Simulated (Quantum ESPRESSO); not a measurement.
**CdSe (F-43m): potentials for phonons**

Wanted: the same phonon run on CdSe (F-43m) at several levels.

Method: DFT LDA, scalar-relativistic, plane waves, GBRV ultrasoft pseudopotentials, in Quantum ESPRESSO 7.5.

This is a report of a sequence of runs, with most program output left out.

**1. The starting structure**

It takes space group F-43m (No. 216, cubic). Conventional cell: a = 6.141 Å, b = 6.141 Å, c = 6.141 Å, α = 90.00°, β = 90.00°, γ = 90.00°. Nearest to Cd lie 4 Se at 2.66 Å. Nearest to Se lie 4 Cd at 2.66 Å. Farther neighbours and most contacts between anions are not listed.

**2. A first look**

Before anything dear is run, a loose run with smearing shows whether this is a metal and how far the cell is from rest.

probe.in reads:

```
 &control
    calculation='scf',
    prefix='x',
    outdir='./tmp',
    pseudo_dir='./pseudo',
    tprnfor=.true.,
    tstress=.true.,
    verbosity='high',
 /
 &system
    ibrav=0,
    nat=2,
    ntyp=2,
    ecutwfc=40.0,
    ecutrho=240.0,
    occupations='smearing',
    smearing='gaussian',
    degauss=0.01,
 /
 &electrons
    conv_thr=1.0d-07,
    mixing_beta=0.7,
    electron_maxstep=100,
 /
ATOMIC_SPECIES
 Cd    112.4140  Cd.upf
 Se     78.9710  Se.upf
CELL_PARAMETERS angstrom
    -3.070271200    0.000000000    3.070271200
     0.000000000    3.070271200    3.070271200
    -3.070271200    3.070271200    0.000000000
ATOMIC_POSITIONS crystal
 Cd     0.000000000   0.000000000   0.000000000
 Se     0.750000000   0.750000000   0.750000000
K_POINTS automatic
 6 6 6 0 0 0
```

Launch:

```sh
OMP_NUM_THREADS=1 mpirun -n 8 pw.x -nk 8 -in probe.in > probe.out
```

It took 2.1 s on 8 MPI ranks of Arm Neoverse V2, shared host.

This step gave:

- volume per atom: 28.94 Å³
- pressure: -3.225 GPa
- gap on the k-mesh: 0.2422 eV

A gap of 0.24 eV on this mesh is too small to trust, so smearing is kept; the start stands at -3.2 GPa.

**3. Relaxation**

The relaxation runs at a cutoff a fifth above that of the response, since stress converges more slowly with the basis than frequencies do. Forces and stress are brought to rest with tight thresholds.

relax.in reads:

```
 &control
    calculation='vc-relax',
    prefix='x',
    outdir='./tmp',
    pseudo_dir='./pseudo',
    tprnfor=.true.,
    tstress=.true.,
    forc_conv_thr=2.0d-05,
    etot_conv_thr=1.0d-07,
    nstep=40,
 /
 &system
    ibrav=0,
    nat=2,
    ntyp=2,
    ecutwfc=48,
    ecutrho=288.0,
    occupations='smearing',
    smearing='gaussian',
    degauss=0.002,
 /
 &electrons
    conv_thr=1.0d-11,
    mixing_beta=0.7,
    electron_maxstep=100,
 /
 &ions
 /
 &cell
    press_conv_thr=0.2,
 /
ATOMIC_SPECIES
 Cd    112.4140  Cd.upf
 Se     78.9710  Se.upf
CELL_PARAMETERS angstrom
    -3.070271200    0.000000000    3.070271200
     0.000000000    3.070271200    3.070271200
    -3.070271200    3.070271200    0.000000000
ATOMIC_POSITIONS crystal
 Cd     0.000000000   0.000000000   0.000000000
 Se     0.750000000   0.750000000   0.750000000
K_POINTS automatic
 10 10 10 0 0 0
```

Launch:

```sh
OMP_NUM_THREADS=1 mpirun -n 8 pw.x -nk 8 -in relax.in > relax.out
```

Run time: 27 s. Hardware: 8 MPI ranks; 3.5 min of CPU time.

The steps of the relaxation:

| step | energy less that of the first step (eV) | largest force (eV/Å) | pressure (GPa) | volume (Å³) |
| --- | --- | --- | --- | --- |
| 1 | 0.0000 | 0.0000 | -3.22 | 57.88 |
| 2 | -0.0169 | 0.0000 | -2.53 | 56.94 |
| 3 | -0.0339 | 0.0000 | -1.36 | 55.54 |
| 4 | -0.0397 | 0.0000 | 0.15 | 54.00 |
| 5 | -0.0398 | 0.0000 | -0.01 | 54.14 |
| 6 | -0.0398 | 0.0000 | 0.00 | 54.14 |
| 7 | -0.0336 | 0.0000 | 0.18 | 54.14 |

| conventional cell, symmetrised | before | after | change |
| --- | --- | --- | --- |
| a (Å) | 6.141 | 6.005 | -2.2 % |
| b (Å) | 6.141 | 6.005 | -2.2 % |
| c (Å) | 6.141 | 6.005 | -2.2 % |
| volume (Å³/atom) | 28.94 | 27.07 | -6.5 % |

The relaxed structure:

```cif
data_structure
_symmetry_space_group_name_H-M 'P 1'
_symmetry_Int_Tables_number 1
_cell_length_a 4.2462
_cell_length_b 4.2462
_cell_length_c 4.2462
_cell_angle_alpha 60.000
_cell_angle_beta 60.000
_cell_angle_gamma 60.000
_cell_volume 54.14
loop_
_atom_site_label
_atom_site_type_symbol
_atom_site_fract_x
_atom_site_fract_y
_atom_site_fract_z
_atom_site_occupancy
Cd1 Cd 0.00000 0.00000 0.00000 1
Se2 Se 0.75000 0.75000 0.75000 1
```

The last row of the table of steps is pw.x's closing run on a basis chosen anew for the final cell, so its energy can jump.

This step gave:

```
volume per atom   : 27.07 Å³
pressure          : 0.1830 GPa
gap on the k-mesh : 0.3745 eV
```

The volume changes by -6.5 % from the cell with which this run began.

**4. Relaxation**

A variable-cell run keeps the plane waves of its start, so its end shows a stress on a fresh basis; a second run from that cell removes it.

Edit relax.in of step 3 so:

```diff
@@ -35,5 +35,5 @@
 CELL_PARAMETERS angstrom
-    -3.070271200    0.000000000    3.070271200
-     0.000000000    3.070271200    3.070271200
-    -3.070271200    3.070271200    0.000000000
+    -3.002534209    0.000000000    3.002534209
+     0.000000000    3.002534209    3.002534209
+    -3.002534209    3.002534209    0.000000000
 ATOMIC_POSITIONS crystal
```

Elapsed: 23 s, on 8 MPI ranks; 3.1 min of CPU time.

The steps of the relaxation:

| step | energy less that of the first step (eV) | largest force (eV/Å) | pressure (GPa) | volume (Å³) |
| --- | --- | --- | --- | --- |
| 1 | 0.0000 | 0.0000 | 0.18 | 54.14 |
| 2 | 0.0000 | 0.0000 | 0.13 | 54.19 |
| 3 | -0.0001 | 0.0000 | 0.07 | 54.24 |
| 4 | -0.0001 | 0.0000 | 0.00 | 54.31 |
| 5 | -0.0001 | 0.0000 | 0.00 | 54.31 |
| 6 | -0.0003 | 0.0000 | -0.01 | 54.31 |

| conventional cell, symmetrised | before | after | change |
| --- | --- | --- | --- |
| a (Å) | 6.005 | 6.012 | +0.1 % |
| b (Å) | 6.005 | 6.012 | +0.1 % |
| c (Å) | 6.005 | 6.012 | +0.1 % |
| volume (Å³/atom) | 27.07 | 27.16 | +0.3 % |

The relaxed structure:

```
Cd Se
1.0
    -3.00576    0.00000    3.00576
     0.00000    3.00576    3.00576
    -3.00576    3.00576    0.00000
Cd Se
1 1
Direct
  0.00000 0.00000 0.00000
  0.75000 0.75000 0.75000
```

Numbers from this step:

- volume per atom: 27.16 Å³
- pressure: -0.007000 GPa
- gap on the k-mesh: 0.3683 eV

The volume changes by +0.3 % from the cell with which this run began.

**5. Ground state**

The response is built on this ground state, so it is converged far tighter than an energy would need. Smearing stays on, as the first look found no gap above 0.3 eV.

scf.in reads:

```
 &control
    calculation='scf',
    prefix='x',
    outdir='./tmp',
    pseudo_dir='./pseudo',
    tprnfor=.true.,
    tstress=.true.,
 /
 &system
    ibrav=0,
    nat=2,
    ntyp=2,
    ecutwfc=40.0,
    ecutrho=240.0,
    occupations='smearing',
    smearing='gaussian',
    degauss=0.002,
 /
 &electrons
    conv_thr=1.0d-12,
    mixing_beta=0.7,
    electron_maxstep=100,
 /
ATOMIC_SPECIES
 Cd    112.4140  Cd.upf
 Se     78.9710  Se.upf
CELL_PARAMETERS angstrom
    -3.005762340    0.000000000    3.005762340
     0.000000000    3.005762340    3.005762340
    -3.005762340    3.005762340    0.000000000
ATOMIC_POSITIONS crystal
 Cd     0.000000000   0.000000000   0.000000000
 Se     0.750000000   0.750000000   0.750000000
K_POINTS automatic
 12 12 12 0 0 0
```

Launch:

```sh
OMP_NUM_THREADS=1 mpirun -n 8 pw.x -nk 8 -in scf.in > scf.out
```

Run time: 7.7 s. Hardware: 8 MPI ranks; 61 s of CPU time.

This step gave:

* pressure: -0.037 GPa
* gap on the k-mesh: 0.3682 eV

The cell stands at -0.037 GPa, close enough for phonons.

**6. Ground state**

The smeared run left no partial occupations, so the cell has a gap; with fixed occupations the field response becomes possible.

Edit scf.in of step 5 so:

```diff
@@ -14,5 +14,4 @@
     ecutrho=240.0,
-    occupations='smearing',
-    smearing='gaussian',
-    degauss=0.002,
+    occupations='fixed',
+    nbnd=11,
  /
```

Elapsed: 7.3 s, on 8 MPI ranks; 58 s of CPU time.

Numbers from this step:

```yaml
pressure: -0.036 GPa
```

**7. Zone-centre response**

At q = 0 one unit cell holds all displacements; symmetry groups them into irreducible representations that are solved one by one. The response to a field gives ε∞ and the Born charges, which polar modes need.

ph.in reads:

```
phonons
 &inputph
    prefix='x',
    outdir='./tmp',
    fildyn='g.dyn',
    tr2_ph=1.0d-18,
    epsil=.true.,
 /
0.000000000000 0.000000000000 0.000000000000
```

Launch:

```sh
OMP_NUM_THREADS=1 mpirun -n 8 ph.x -nk 8 -in ph.in > ph.out
```

Run time: 1.7 min. Hardware: 8 MPI ranks; 14 min of CPU time.

Numbers from this step:

```yaml
miss_of_the_charge_sum_rule: 0.01502 e
largest_acoustic_frequency_at_the_zone_centre_before_the_sum_rule: -7.22 cm⁻¹
highest_optical_zone_centre_mode_no_lo_to_term: 175.9 cm⁻¹
lowest_optical_zone_centre_mode: 175.9 cm⁻¹
mean_high_frequency_dielectric_constant: 14.62
largest_born_charge_in_size_third_of_the_trace: 2.303 e
```

Born charge (rows field, columns displacement), before the sum rule (e), principal values of the symmetric part by kind of site:

| atom | atoms with these values | low | middle | high | mean |
| --- | --- | --- | --- | --- | --- |
| Cd1 | 1 | 2.29 | 2.29 | 2.29 | 2.29 |
| Se2 | 1 | -2.30 | -2.30 | -2.30 | -2.30 |

In full for Se2:

```
-2.30  0.00  0.00
 0.00 -2.30  0.00
 0.00  0.00 -2.30
```

High-frequency dielectric tensor:

```
14.62  0.00  0.00
 0.00 14.62  0.00
 0.00  0.00 14.62
```

The acoustic modes at Γ come out as far as 7.2 cm⁻¹ from zero, where they should vanish, a small numerical error; the Born charges miss their sum rule by 0.015 e, which is good.

**8. Zone-centre analysis**

A rigid shift of the crystal must cost nothing, but grids and finite bases break this; the acoustic sum rule is imposed before the matrix is diagonalised again. With Born charges the intensities follow, and the static dielectric tensor.

dynmat.in reads:

```
 &input
    fildyn='g.dyn',
    asr='simple',
    fileig='dynmat.eig',
    lperm=.true.,
 /
```

Launch:

```sh
dynmat.x -in dynmat.in > dynmat.out
```

The job ended after 0.46 s (1 thread).

Read from the output:

| Quantity | Value |
| --- | --- |
| highest optical zone-centre mode (no LO-TO term) | 176.1 cm⁻¹ |
| lowest optical zone-centre mode | 176.1 cm⁻¹ |
| mean static dielectric constant | 17.94 |

Unit eigenvectors of the mass-weighted matrix after the sum rule; no LO-TO term. The modes at Γ (shares of kinetic energy by element, %):

| mode | frequency (cm⁻¹) | symmetry | Cd % | Se % |
| --- | --- | --- | --- | --- |
| 1 | 0.0 | acoustic | 59 | 41 |
| 2 | 0.0 | acoustic | 59 | 41 |
| 3 | 0.0 | acoustic | 59 | 41 |
| 4 | 176.1 | T2 | 41 | 59 |
| 5 | 176.1 | T2 | 41 | 59 |
| 6 | 176.1 | T2 | 41 | 59 |

Displacements in mode 6 (176.1 cm⁻¹), the largest set to 1:
```
Cd1 -0.70  0.00  0.00
Se2  1.00  0.00  0.00
```

Degenerate modes summed, no LO-TO term. Infrared lines, with heights relative to the strongest:

| position (cm⁻¹) | lines merged | label | IR intensity, relative |
| --- | --- | --- | --- |
| 176 | 3 | T2 | 100 |

Static dielectric tensor (ions relaxed, fixed cell):

```
17.94  0.00  0.00
 0.00 17.94  0.00
 0.00  0.00 17.94
```

The rule moves no optical mode by more than 0.2 cm⁻¹.

**9. The LO-TO splitting (1 0 0)**

A longitudinal polar mode sets up a macroscopic field that stiffens it; the term hangs on the direction from which q goes to zero.

dynmat.in reads:

```
 &input
    fildyn='g.dyn',
    asr='simple',
    fileig='dynmat.eig',
    q(1)=1.0,
    q(2)=0.0,
    q(3)=0.0,
 /
```

Launch:

```sh
dynmat.x -in dynmat.in > dynmat.out
```

Run time: 0.46 s. Hardware: 1 thread.

Read from the output:

* highest mode moved by the LO-TO term: 195.1 cm⁻¹

Zone-centre frequencies as printed; negative means imaginary. Modes:

| mode | frequency (cm⁻¹) |
| --- | --- |
| 1 | 0 |
| 2 | 0 |
| 3 | 0 |
| 4 | 176.1 |
| 5 | 176.1 |
| 6 | 195.1 |

The field moves one mode, from 176 to 195 cm⁻¹; the others stay.

**10. Relaxation, LDA, JTH PAW**

The potential files change with the level, under the same file names as before.

This step: DFT LDA, scalar-relativistic, plane waves, JTH PAW pseudopotentials (Quantum ESPRESSO 7.5).

Edit relax.in of step 4 so:

```diff
@@ -16,6 +16,5 @@
     ecutwfc=48,
-    ecutrho=288.0,
-    occupations='smearing',
-    smearing='gaussian',
-    degauss=0.002,
+    ecutrho=240.0,
+    occupations='fixed',
+    nbnd=11,
  /
@@ -35,5 +34,5 @@
 CELL_PARAMETERS angstrom
-    -3.002534209    0.000000000    3.002534209
-     0.000000000    3.002534209    3.002534209
-    -3.002534209    3.002534209    0.000000000
+    -3.005762340    0.000000000    3.005762340
+     0.000000000    3.005762340    3.005762340
+    -3.005762340    3.005762340    0.000000000
 ATOMIC_POSITIONS crystal
```

Launch:

```sh
OMP_NUM_THREADS=1 mpirun -n 8 pw.x -nk 8 -in relax.in > relax.out
```

Run time: 29 s. Hardware: 8 MPI ranks.

Little changed from the start: no atom moved by 0.005 Å and no cell edge by 0.1 %.

Read from the output:

```yaml
volume_per_atom: 27.08 Å³
pressure: 0.002 GPa
gap_on_the_k_mesh: 0.3965 eV
```

The volume changes by -0.3 % from the cell with which this run began.

**11. Self-consistent run for the response, LDA, JTH PAW**

Edit scf.in of step 6 so:

```diff
@@ -13,3 +13,3 @@
     ecutwfc=40.0,
-    ecutrho=240.0,
+    ecutrho=200.0,
     occupations='fixed',
@@ -26,5 +26,5 @@
 CELL_PARAMETERS angstrom
-    -3.005762340    0.000000000    3.005762340
-     0.000000000    3.005762340    3.005762340
-    -3.005762340    3.005762340    0.000000000
+    -3.002909807    0.000000000    3.002909807
+     0.000000000    3.002909807    3.002909807
+    -3.002909807    3.002909807    0.000000000
 ATOMIC_POSITIONS crystal
```

Launch:

```sh
OMP_NUM_THREADS=1 mpirun -n 8 pw.x -nk 8 -in scf.in > scf.out
```

Run time: 11 s. Hardware: 8 MPI ranks.

Numbers from this step:

| Item | Value |
| --- | --- |
| pressure | 0.064 GPa |
| gap on the k-mesh | 0.3966 eV |

**12. Linear response at Γ, LDA, JTH PAW**

It starts from a fresh copy of the ground state of step 11.

ph.in is that of step 7.

Launch:

```sh
OMP_NUM_THREADS=1 mpirun -n 8 ph.x -nk 8 -in ph.in > ph.out
```

Wall time 1.8 min (8 MPI ranks); 14 min of CPU time.

Numbers from this step:

| Item | Value |
| --- | --- |
| miss of the charge sum rule | 0.01228 e |
| largest acoustic frequency at the zone centre before the sum rule | 0.65 cm⁻¹ |
| mean high-frequency dielectric constant | 12.04 |
| largest Born charge in size (third of the trace) | 2.275 e |

Born charge (rows field, columns displacement), before the sum rule (e), principal values of the symmetric part by kind of site:

| atom | atoms with these values | low | middle | high | mean |
| --- | --- | --- | --- | --- | --- |
| Cd1 | 1 | 2.26 | 2.26 | 2.26 | 2.26 |
| Se2 | 1 | -2.28 | -2.28 | -2.28 | -2.28 |

In full for Se2:

```
-2.28  0.00  0.00
 0.00 -2.28  0.00
 0.00  0.00 -2.28
```

The acoustic modes at Γ come out as far as 0.7 cm⁻¹ from zero, where they should vanish, a small numerical error; the Born charges miss their sum rule by 0.012 e, which is good.

**13. Modes with the sum rule, LDA, JTH PAW**

dynmat.in reads:

```
 &input
    fildyn='g.dyn',
    asr='simple',
    fileig='dynmat.eig',
    lperm=.true.,
 /
```

Launch:

```sh
dynmat.x -in dynmat.in > dynmat.out
```

It took 0.46 s on 1 thread.

This step gave:

| Item | Value |
| --- | --- |
| mean static dielectric constant | 15.30 |

Unit eigenvectors of the mass-weighted matrix after the sum rule; no LO-TO term. Modes at Γ, with each element's share of the kinetic energy:

(Unchanged from step 8.)

With LDA and JTH PAW the highest optical mode lies at 176 cm⁻¹, -0.0 % from the first level, in a cell 0.3 % smaller.

**14. All levels side by side**

Simple sum rule. Levels:

| functional | potentials | ecutwfc (Ry) | k mesh | volume (Å³/atom) | pressure (GPa) | gap (eV) | optical mode 1 (cm⁻¹) | optical mode 2 (cm⁻¹) | optical mode 3 (cm⁻¹) | mean ε∞ | CPU time (s) |
| --- | --- | --- | --- | --- | --- | --- | --- | --- | --- | --- | --- |
| LDA | GBRV ultrasoft | 40 | 12x12x12 | 27.16 | -0.04 | 0.368 | 176.1 | 176.1 | 176.1 | 14.62 | 887.9 |
| LDA | JTH PAW | 40 | 12x12x12 | 27.08 | 0.06 | 0.397 | 176.1 | 176.1 | 176.1 | 12.04 | 935.6 |

**15. What came out**

```yaml
space_group_after_relaxation: F-43m
volume_per_atom: 27.2 Å³
gap_on_the_k_mesh: 0.368 eV
highest_optical_zone_centre_mode_no_lo_to_term: 176.1 cm⁻¹
highest_mode_moved_by_the_lo_to_term_probably_not_converged_in_the_k_mesh: 195.1 cm⁻¹
mean_high_frequency_dielectric_constant_probably_not_converged_in_the_k_mesh: 14.6
largest_born_charge_in_size_third_of_the_trace_probably_not_converged_in_the_k_mesh: 2.30 e
mean_static_dielectric_constant_probably_not_converged_in_the_k_mesh: 17.9
imaginary_optical_modes_at_the_zone_centre_first_level_no_q_mesh_in_this_session: none
highest_listed_optical_mode_lda_with_gbrv_ultrasoft: 176.1 cm⁻¹
highest_listed_optical_mode_lda_with_jth_paw: 176.1 cm⁻¹
```

Counted from their means, the levels span 0.3 % in volume and 0.0 % in the highest listed mode, with one functional throughout. ε∞ runs from 12.04 to 14.62 over the levels. Left out of this account: PBE+D3(BJ) with GBRV ultrasoft, since it is gradient-corrected and no frozen-mode check or second program bears its response out; PBE with PseudoDojo NC, since its response did not finish; Wu-Cohen GGA with GBRV ultrasoft, since it is gradient-corrected and no frozen-mode check or second program bears its response out; vdW-DF-cx with GBRV ultrasoft, since it is gradient-corrected and no frozen-mode check or second program bears its response out. What is said of the levels holds for those shown. At the LDA level the optical modes of CdSe (F-43m) at the zone centre (no LO-TO term) lie at 176 cm⁻¹. Along the directions run, the highest mode that the macroscopic field moves lies at 195 cm⁻¹. Lattice motion raises the mean dielectric constant from 14.62 to 17.94. ε∞, the Born charges and what follows from them are probably not converged in the k mesh. The Lyddane-Sachs-Teller relation holds: (ωLO/ωTO)² is 1.23 and ε₀/ε∞ is 1.23. These are harmonic frequencies at zero temperature: anharmonic shifts and linewidths and thermal expansion are left out. The LDA runs differ in the fit of the correlation energy, Perdew-Zunger in some and Perdew-Wang in others. The structure comes from a database and need not be the phase that is stable at ambient conditions.

[Host names and launcher messages were left out of these logs when they were recorded.]

[Logs are printed without paths, hosts, clocks, repeated set-up lines and the standing remarks that a program may print on its own settings, such as how far it seeks lower states.]

[Hosts, paths, dates, database ids (printed as entryN), source tags and the programs' standing remarks are cut or masked in the printed files.]
